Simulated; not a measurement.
# Quasiparticle gap of ReS2 (layers cut from the bulk crystal), part 2 of 3

Wanted: the gap of ReS2 (layers cut from the bulk crystal) with a many-body correction, and the time that it takes.

PBE, then G0W0 on it, plane waves, PAW. Known limits of the many-body steps: finite bands, screening cutoff and k mesh; no spin-orbit coupling in G0W0; no spin polarisation; screening cutoff under 40 eV in some runs.

So far. Step 2 (Relaxation): The program's warnings for this run: band table not solved further.

## (3) The PBE band structure

Levels along a band path and on the mesh show where this functional puts the band edges.

This step: DFT, PBE, plane waves, PAW; PAW set soft_1.

The cell differs from the one that the last finished run ended in (c 34.100 → 30.200 Å).

input.yaml

```yaml
crystal:
  lattice:
    - [6.357665358, -0.0033767566, 0.0]
    - [3.1190911668, 5.6574047747, 0.0]
    - [0.0, 0.0, 30.2]
  atoms:
    - { symbol: S, position: [0.3582683423, 0.7692635597, 0.4419683551] }
    - { symbol: S, position: [0.8957908131, 0.7245980455, 0.4478436951] }
    - { symbol: S, position: [0.8586218764, 0.263152861, 0.4549781109] }
    - { symbol: S, position: [0.395811389, 0.2329638561, 0.4604979268] }
    - { symbol: Re, position: [0.6518401096, 0.6405335474, 0.4982297783] }
    - { symbol: Re, position: [0.2240202838, 0.6145324422, 0.4995560248] }
    - { symbol: Re, position: [0.2011098174, 0.042763961, 0.5004439227] }
    - { symbol: Re, position: [0.7732895946, 0.0167629048, 0.5017704558] }
    - { symbol: S, position: [0.0293191229, 0.4243345861, 0.5395020861] }
    - { symbol: S, position: [0.5665070909, 0.3941453228, 0.5450222655] }
    - { symbol: S, position: [0.5293389274, 0.9327025765, 0.552156292] }
    - { symbol: S, position: [0.0668624227, 0.8880363369, 0.5580316449] }
  periodic: [true, true, false]
kpoints:
  mp_grid: { grid: [3, 3, 1] }
  band_path:
    path:
      - [0, 0, 0]
      - [0.5, 0, 0]
      - [0.6666666666667, 0.3333333333333, 0]
      - [0, 0, 0]
    npoints: 10
hamiltonian:
  xc: pbe
  pseudopotentials: { kind: paw, paw: { folder: soft_1 } }
scf:
  occupations: { method: fermi_dirac, width: 0.02 }
  n_extra_bands: 8
output:
  eigenvalues: true
  forces: true
  stress: true
  write_density: true
  write_potential: true
  elf: true
  volumetric_format: npy
```

On the command line:

```sh
$ dft run input.yaml --threads 3 --pin off --max-ram 92160MiB --backend cuda --events-out ev --progress --plain --runs-dir out --devices 1 --max-vram 13GiB
```

Numbers of over 12 decimals in the logs are rounded to 6 here.

The program printed:

```text
Warning: the atoms were moved onto the symmetric positions of the space group found under crystal.symmetry.tolerance 1.0e-5 (fractional; no operation is sought that the atoms, as they stand in a round, miss by more than twice it, and no atom is moved by as much as it), and the run uses the moved positions. Before a round's move an operation carried an atom to 1.45e-5 Å from where it should land, the largest such dist [...]
[...]
GPUs: using 1 of 1 available (devices: 1).
[...]
GPU FFT provider: cuFFT
GPU libraries: cuBLAS 13.8.2, cuFFT 12.4.0, cuSOLVER 12.3.4
Crystal: 12 atoms, lattice volume = 1086.548 Å³
Basis set: ecut = 420 eV, 21233 PW (Γ), exchange–correlation on 90×90×432 points (8 copies of the dense FFT grid, shifted against one another)
Bands: 62, of which v1, the nominal top of the filled ones, is band 54 counted from 1 (53 counted from 0)
Symmetry: 2 space group operations
[...]
k-points: 5 of 9
[...]
GPU buffer pool allocated for 437400 grid points (all kernels)
[...]
SCF iter   1: F=—  HF=-50701.990444 eV  |F-HF|=—  |Δ(HF+E_count)|=         —  Δρ=2.10e-2  dr2=4.71e0  ethr=3.10e-3  ⟨swp⟩=14.6  Hψ=2203  notcnv=0
[...]
SCF iter  11: F=-50700.627646 eV  HF=-50700.627646 eV  |F-HF|=7.49e-10  |Δ(HF+E_count)|=   7.07e-9  Δρ=1.09e-6  dr2=1.73e-8  ethr=9.26e-11  ⟨swp⟩=33.0  Hψ=4188  notcnv=0
SCF 1 converged in 11 iterations: F = -50700.627646 eV  dr2 = 1.73e-8
[...]
NSCF: frozen V_eff on 31 k-points
SCF converged after 11 iterations
Free energy (F): -50700.627646 eV
[...]
Internal energy: -50700.627646 eV  (E = F + TS)
E sigma→0 (E₀):  -50700.627646 eV
Fermi energy:    -5.059534 eV
[...]
--- Forces (eV/Å), atoms counted from 1 ---
  atom   1  S     -0.00709560     0.01302742    -0.10365551
  atom   2  S      0.00602914     0.00090204    -0.09840331
  atom   3  S     -0.00367296     0.00557942    -0.08299996
  atom   4  S      0.00273417    -0.00496759    -0.07017251
  atom   5  Re     0.00053062    -0.00995945    -0.01328009
  atom   6  Re     0.00394025     0.00026998    -0.00133581
  atom   7  Re    -0.00394025    -0.00026998     0.00133581
  atom   8  Re    -0.00053062     0.00995945     0.01328009
  atom   9  S     -0.00273417     0.00496759     0.07017251
  atom  10  S      0.00367296    -0.00557942     0.08299996
  atom  11  S     -0.00602914    -0.00090204     0.09840331
  atom  12  S      0.00709560    -0.01302742     0.10365551
  max |Σ_I F_I| component: 1.73e-18 eV/Å
--- 2D stress c σ (N/m, compression-positive) ---
        1.602069      -0.006004       0.000000
       -0.006004       1.603199       0.000000
        0.000000       0.000000       0.000000
  P = ½ c Tr σ = 1.6026 N/m
--- Band table (eV; the first three rows and the last of 5) ---
  k-point 0: bands = [... 50 lower, -6.2318, -6.2065, -6.0565, -5.7954, -4.3257, -3.7289, -3.6283, -3.4997, ... 4 higher]
  k-point 1: bands = [... 50 lower, -6.5603, -6.3438, -5.9790, -5.8577, -4.0896, -3.7249, -3.6326, -3.5540, ... 4 higher]
  k-point 2: bands = [... 50 lower, -6.4504, -6.3952, -6.3248, -5.8932, -4.0516, -3.7195, -3.6160, -3.5358, ... 4 higher]
  k-point 4: bands = [... 50 lower, -6.5768, -6.4013, -6.2458, -6.1252, -4.0629, -3.9645, -3.6947, -3.4952, ... 4 higher]
```

Elapsed: 10 s, on 1 × NVIDIA H100 80GB HBM3 (shared by 6 runs) with 3 threads of AMD EPYC 7R13 (Zen 3), shared host; peak memory 1.3 GiB; 11 s of CPU time.

In the SCF lines HF is the Harris–Foulkes energy and dr2 the Hartree energy of the density residual, in eV; the loop may stop once dr2 is under the threshold and the program's other checks hold. Hψ counts applications of the Hamiltonian.

This step gave:

| Item | Value |
| --- | --- |
| filled bands | 54 |
| gap | 1.450 eV |
| valence top at | k = (0.133, 0.067, 0.000) |
| conduction bottom at | Γ |
| least direct gap | 1.470 eV |
| cell height | 30.2 Å |
| thickness between outer atoms | 3.505 Å |
| ionisation potential (top face) | 5.776 eV |
| electron affinity (top face) | 4.326 eV |

Over mesh and path the gap is 1.450 eV, from k = (0.133, 0.067, 0.000) to k = Γ. The least direct gap found is 1.470 eV, at k = Γ. On the 3×3×1 mesh alone the same run gives 1.470 eV, so that mesh misses an edge of PBE: 1.470 − 1.450 = +0.020 eV. The program's warnings for this run: structure snapped to symmetry.

The electronic bands at the labelled points (eV, zero at the top of the highest nominally filled band):

```
  point  band 51  band 52  band 53  band 54  band 55  band 56  band 57  band 58
      Γ    -0.46    -0.43    -0.28    -0.02     1.45     2.05     2.15     2.28
halfway    -0.68    -0.60    -0.48    -0.04     1.71     2.04     2.12     2.23
      M    -0.72    -0.69    -0.45    -0.32     1.75     2.05     2.06     2.26
halfway    -0.73    -0.68    -0.51    -0.34     1.71     1.91     2.07     2.32
      K    -0.80    -0.63    -0.47    -0.35     1.71     1.81     2.08     2.28
halfway    -0.73    -0.58    -0.53    -0.17     1.60     1.95     2.18     2.28
      Γ    -0.46    -0.43    -0.28    -0.02     1.45     2.05     2.15     2.28
```

Valence density in the ca plane at fractional y = 0.017, with atoms of Re within 0.2 Å of it. It is the smooth field of the valence electrons, not physical close to the nuclei.

Ten steps, logarithmic in the rise over the least value, from '0' (0.0 e/Å³) to '9' (6.9 e/Å³), each cell a mean:
```
00000000000000000012233444455543100000000000
00000000000000000012235676544432100000000000
00000000000000000012347998643321000000000000
00000000000000000012348999742210000000000000
00000000000000000012247999642210000000000000
00000000000000000012235777543321000000000000
00000000000000000012233444455432100000000000
00000000000000000012333333555543100000000000
00000000000000000012333233555653100000000000
00000000000000000012233334556543100000000000
00000000000000000112234555455432000000000000
00000000000000000112346887543221000000000000
00000000000000000122358999642210000000000000
00000000000000000122358999643211000000000000
00000000000000000112346887544432100000000000
00000000000000000012234665455542100000000000
00000000000000000012233444455543100000000000
```
Columns run along c (16.0 Å, from fractional 0.21 to 0.74 of the cell), rows up along a (6.4 Å). Atoms in or near the plane, at fractional coordinates: Re at (0.50, 0.20), Re at (0.50, 0.77).

Electrostatic potential energy in the ca plane at fractional y = 0.017, with atoms of Re within 0.2 Å of it. With pseudopotentials it is smooth inside the atoms' cores, unlike the true potential.

Values in eV, 9 rows by 16 columns, each cell a mean:
```
  0   0   0   0   0  -2  -6 -23 -14 -15  -2   0   0   0   0   0
  0   0   0   0   0  -1 -15 -52 -30  -4  -1   0   0   0   0   0
  0   0   0   0   0  -1 -13 -50 -27  -3  -1   0   0   0   0   0
  0   0   0   0   0  -1  -5 -15 -15 -17  -2   0   0   0   0   0
  0   0   0   0   0  -2  -5  -5 -23 -36  -3   0   0   0   0   0
  0   0   0   0   0  -2  -6 -21 -15 -15  -1   0   0   0   0   0
  0   0   0   0   0  -2 -16 -52 -27  -3  -1   0   0   0   0   0
  0   0   0   0   0  -2 -15 -51 -26  -6  -1   0   0   0   0   0
  0   0   0   0   0  -2  -5 -17 -13 -21  -3   0   0   0   0   0
```
Columns run along c (16.0 Å, from fractional 0.26 to 0.79 of the cell; values clipped at the 3rd and 97th percentile), rows up along a (6.4 Å). Atoms in or near the plane, at fractional coordinates: Re at (0.50, 0.20), Re at (0.50, 0.77).

## (4) G0W0 on the 3×3×1 mesh

G0W0 replaces the xc potential by a self-energy built once from the orbitals of the start. Levels are corrected in the window of bands that the input names, at points of the mesh.

This step: G0W0 on PBE, plane waves, PAW; PAW set soft_1.

Changes to input.yaml since step 3:

```diff
@@ -21,9 +21,2 @@
   mp_grid: { grid: [3, 3, 1] }
-  band_path:
-    path:
-      - [0, 0, 0]
-      - [0.5, 0, 0]
-      - [0.6666666666667, 0.3333333333333, 0]
-      - [0, 0, 0]
-    npoints: 10
 hamiltonian:
@@ -32,11 +25,9 @@
 scf:
-  occupations: { method: fermi_dirac, width: 0.02 }
-  n_extra_bands: 8
-output:
-  eigenvalues: true
-  forces: true
-  stress: true
-  write_density: true
-  write_potential: true
-  elf: true
-  volumetric_format: npy
+  occupations: { method: fixed }
+  convergence: { dr2_threshold: 1.0e-10 }
+gw:
+  n_empty_bands: 1602
+  ecut_chi: 75.0
+  qp_bands: [v4, c4]
+  qp_kpoints: band_edges
+  screening: { model: contour_deformation }
```

The program printed:

```text
[...]
GPUs: using 1 of 1 available (devices: 1).
[...]
GPU FFT provider: cuFFT
GPU libraries: cuBLAS 13.8.2, cuFFT 12.4.0, cuSOLVER 12.3.4
Crystal: 12 atoms, lattice volume = 1086.548 Å³
Basis set: ecut = 420 eV, 21233 PW (Γ)
Bands: 66, of which v1, the nominal top of the filled ones, is band 54 counted from 1 (53 counted from 0)
Symmetry: 2 space group operations
[...]
k-points: 5 of 9
[...]
GPU buffer pool allocated for 437400 grid points (all kernels)
[...]
SCF iter   1: F=—  HF=-50701.979710 eV  |F-HF|=—  |Δ(HF+E_count)|=         —  Δρ=2.10e-2  dr2=4.71e0  ethr=3.10e-3  ⟨swp⟩=7.4  Hψ=1947  notcnv=0  defer=44
[...]
SCF iter  15: F=-50700.627820 eV  HF=-50700.627820 eV  |F-HF|=2.91e-11  |Δ(HF+E_count)|=  7.28e-11  Δρ=2.95e-8  dr2=1.12e-11  ethr=1.00e-12  ⟨swp⟩=23.0  Hψ=1779  notcnv=0
SCF 1 converged in 15 iterations: F = -50700.627820 eV  dr2 = 1.12e-11
[...]
the band table was solved once the SCF had ended and its energy, with any forces and stress, was formed, with the checks that follow a solve (2023 applications of the Hamiltonian). They found nothing against the state; the energy, forces and stress were not computed again (output.eigenvalues in the input reference)
[...]
G₀W₀ screening: q 1/5
[... further progress lines ...]
[...]
SCF converged after 15 iterations
Free energy (F): -50700.627820 eV
[...]
Internal energy: -50700.627820 eV  (E = F + TS)
E sigma→0 (E₀):  -50700.627820 eV
Fermi energy:    -5.795193 eV
[...]
--- Band table (eV; the first three rows and the last of 5) ---
  k-point 0: bands = [... 50 lower, -6.2315, -6.2062, -6.0563, -5.7952, -4.3254, -3.7287, -3.6280, -3.4995, ... 8 higher]
  k-point 1: bands = [... 50 lower, -6.5601, -6.3436, -5.9787, -5.8575, -4.0893, -3.7247, -3.6323, -3.5538, ... 8 higher]
  k-point 2: bands = [... 50 lower, -6.4502, -6.3950, -6.3246, -5.8930, -4.0514, -3.7193, -3.6158, -3.5356, ... 8 higher]
  k-point 4: bands = [... 50 lower, -6.5766, -6.4011, -6.2456, -6.1250, -4.0627, -3.9643, -3.6945, -3.4950, ... 8 higher]
--- G₀W₀: contour deformation, 7 samples at zero and on the imaginary axis and 1 off it, 9 q-points, 1602 empty bands' worth ---
  eigenvalues of the whole cell's RPA ε∞ on this k-mesh (on a slab, of 1 + 4πα/V) = 1.1595, 3.5877, 3.8528; static W/v taken at q = 0 is 0.481883
  gw.qp_kpoints: band_edges: 5 of 5 stored k-points solved, in 1 pass; an edge of the gap read off the rows below is read off those points alone
    ik  band        ε_KS         Σx   Σc(E_QP)       V_xc       Z   E_QP_lin       E_QP  E_QP is
     0    51     -6.2315   -19.2269     1.9640   -16.9396  0.7259    -6.5579    -6.5548  root
     0    52     -6.2062   -21.7095     1.4496   -20.0960  0.7274    -6.3708    -6.3701  root
     0    53     -6.0563   -20.3728     1.8181   -18.3209  0.7304    -6.2915    -6.2901  root
     0    54     -5.7952   -21.3328     1.2956   -19.8685  0.7308    -5.9645    -5.9638  root
     0    55     -4.3254   -15.7577    -2.9772   -19.3559  0.7325    -3.6942    -3.7046  root
     0    56     -3.7287   -16.0983    -3.3435   -20.1320  0.7284    -3.0239    -3.0385  root
     0    57     -3.6280   -17.1891    -3.4845   -21.3810  0.7222    -2.9033    -2.9207  root
     0    58     -3.4995   -18.4965    -3.6100   -22.8379  0.7207    -2.7488    -2.7681  root
     1    51     -6.5601   -19.7677     1.9616   -17.4936  0.7222    -6.8755    -6.8726  root
     1    52     -6.3436   -19.7277     1.8814   -17.5342  0.7228    -6.6586    -6.6557  root
     1    53     -5.9787   -21.1636     1.5696   -19.4017  0.7265    -6.1720    -6.1710  root
     1    54     -5.8575   -21.3856     1.5081   -19.7105  0.7288    -6.0252    -6.0245  root
     1    55     -4.0893   -15.4066    -3.1834   -19.2170  0.7324    -3.4511    -3.4623  root
     1    56     -3.7247   -17.6605    -3.4191   -21.7836  0.7262    -3.0048    -3.0207  root
     1    57     -3.6323   -15.8389    -3.4743   -19.9822  0.7248    -2.9484    -2.9633  root
     1    58     -3.5538   -16.5465    -3.6240   -20.8801  0.7268    -2.8274    -2.8442  root
     2    51     -6.4502   -20.1645     1.8559   -18.0283  0.7235    -6.7328    -6.7305  root
     2    52     -6.3950   -20.9123     1.8220   -18.8559  0.7209    -6.6310    -6.6294  root
     2    53     -6.3246   -19.9486     1.8668   -17.7818  0.7235    -6.6272    -6.6246  root
     2    54     -5.8930   -20.8246     1.6364   -18.9628  0.7287    -6.1197    -6.1184  root
     2    55     -4.0514   -16.2313    -3.3492   -20.2458  0.7314    -3.3730    -3.3861  root
     2    56     -3.7193   -15.4240    -3.3362   -19.4042  0.7299    -3.0624    -3.0752  root
     2    57     -3.6158   -17.2789    -3.4558   -21.4298  0.7246    -2.9043    -2.9206  root
     2    58     -3.5356   -16.0017    -3.4814   -20.1567  0.7241    -2.8463    -2.8621  root
     3    51     -6.4459   -20.3165     1.9708   -18.0758  0.7193    -6.7181    -6.7158  root
     3    52     -6.2903   -19.5766     1.8797   -17.3793  0.7239    -6.6109    -6.6080  root
     3    53     -6.2556   -20.5840     1.7667   -18.5574  0.7255    -6.5174    -6.5155  root
     3    54     -5.9312   -21.1103     1.5518   -19.3612  0.7283    -6.1294    -6.1284  root
     3    55     -4.0304   -16.9213    -3.2386   -20.8330  0.7283    -3.3440    -3.3574  root
     3    56     -3.9285   -16.6079    -3.2300   -20.4957  0.7287    -3.2578    -3.2707  root
     3    57     -3.6853   -15.6926    -3.6014   -19.9810  0.7313    -2.9834    -2.9983  root
     3    58     -3.5175   -15.6826    -3.5096   -19.8641  0.7245    -2.8299    -2.8456  root
     4    51     -6.5766   -20.2413     2.0022   -17.9493  0.7190    -6.8691    -6.8664  root
     4    52     -6.4011   -20.2797     1.7756   -18.2564  0.7237    -6.6505    -6.6488  root
     4    53     -6.2456   -20.0126     1.9112   -17.8216  0.7212    -6.5276    -6.5254  root
     4    54     -6.1250   -21.0973     1.7374   -19.1374  0.7238    -6.3488    -6.3475  root
     4    55     -4.0627   -16.7301    -3.2688   -20.6727  0.7298    -3.3755    -3.3888  root
     4    56     -3.9643   -15.4390    -3.4261   -19.5269  0.7312    -3.2894    -3.3025  root
     4    57     -3.6945   -15.2958    -3.3848   -19.3280  0.7293    -3.0340    -3.0471  root
     4    58     -3.4950   -15.6440    -3.6129   -19.9338  0.7280    -2.8023    -2.8182  root
```

It took 83 s on 1 × NVIDIA H100 80GB HBM3 (shared by 6 runs) with 3 threads; peak memory 6.5 GiB.

Numbers from this step:

* bands summed: 1656
* plane waves in the screening matrix: 1613
* q-points in the mesh: 9
* G0W0 gap over the corrected points: 2.259 eV
* k of the valence top: 0, 0, 0
* k of the conduction bottom: 0, 0, 0
* starting gap on the mesh: 1.470 eV
* Z at the valence top: 0.7308
* Z at the conduction bottom: 0.7325
* least direct G0W0 gap over the corrected points: 2.259 eV

Over all 5 irreducible mesh points the G0W0 gap is 2.259 eV, direct, at k = Γ. The PBE gap of this run on the mesh is 1.470 eV. The two states that bound the G0W0 gap lie that far apart at the start, so the correction of the gap is 2.259 − 1.470 = +0.789 eV. The program's warnings for this run: structure snapped to symmetry.

Labels follow the order of the start: v1 is the top filled band, c1 the lowest empty one; levels that stay degenerate share a row, the window can cut a multiplet, doubted levels are not marked in this list, bands outside the window were not corrected, and the list may be a part of the corrected levels. The levels before and after the correction (eV, zero at the valence-band top of each column):

```
           conduction bottom  valence top
Kohn-Sham               1.47         0.00
     G0W0               2.26         0.00
```

```
           level  occupation  energy (eV)
Kohn-Sham   Γ v4           2       -0.436
Kohn-Sham   Γ v3           2       -0.411
Kohn-Sham   Γ v2           2       -0.261
Kohn-Sham   Γ v1           2        0.000
Kohn-Sham   Γ c1           0        1.470
Kohn-Sham   Γ c2           0        2.067
Kohn-Sham   Γ c3           0        2.167
Kohn-Sham   Γ c4           0        2.296
     G0W0   Γ v4           2       -0.591
     G0W0   Γ v3           2       -0.406
     G0W0   Γ v2           2       -0.326
     G0W0   Γ v1           2        0.000
     G0W0   Γ c1           0        2.259
     G0W0   Γ c2           0        2.925
     G0W0   Γ c3           0        3.043
     G0W0   Γ c4           0        3.196
```

The parts of the quasiparticle energy for the two states that bound the G0W0 gap, in eV on the run's own scale (QP = start + Σx + Σc − Vxc, with Σc at the quasiparticle energy):

```
             edge  k  band   start       Σx      Σc      Vxc      Z      QP
      valence top  Γ    54  −5.795  −21.333   1.296  −19.869  0.731  −5.964
conduction bottom  Γ    55  −4.325  −15.758  −2.977  −19.356  0.733  −3.705
```

(Continued in part 3 of 3.)

[Paths, hosts, dates, memory and timing lines, banners, echoed tables and standing remarks are left out of the program output.]

[Logs are printed without paths, hosts, clocks, repeated set-up lines and the standing remarks that a program may print on its own settings, such as how far it seeks lower states.]

[Runs of the session that timed out or met a known fault of the program may be left out.]

[Cells called generated may have been cut or substituted from an entry of the Crystallography Open Database or the Materials Project.]

[Hosts, paths, dates, database ids (printed as entryN), source tags and the programs' standing remarks are cut or masked in the printed files.]
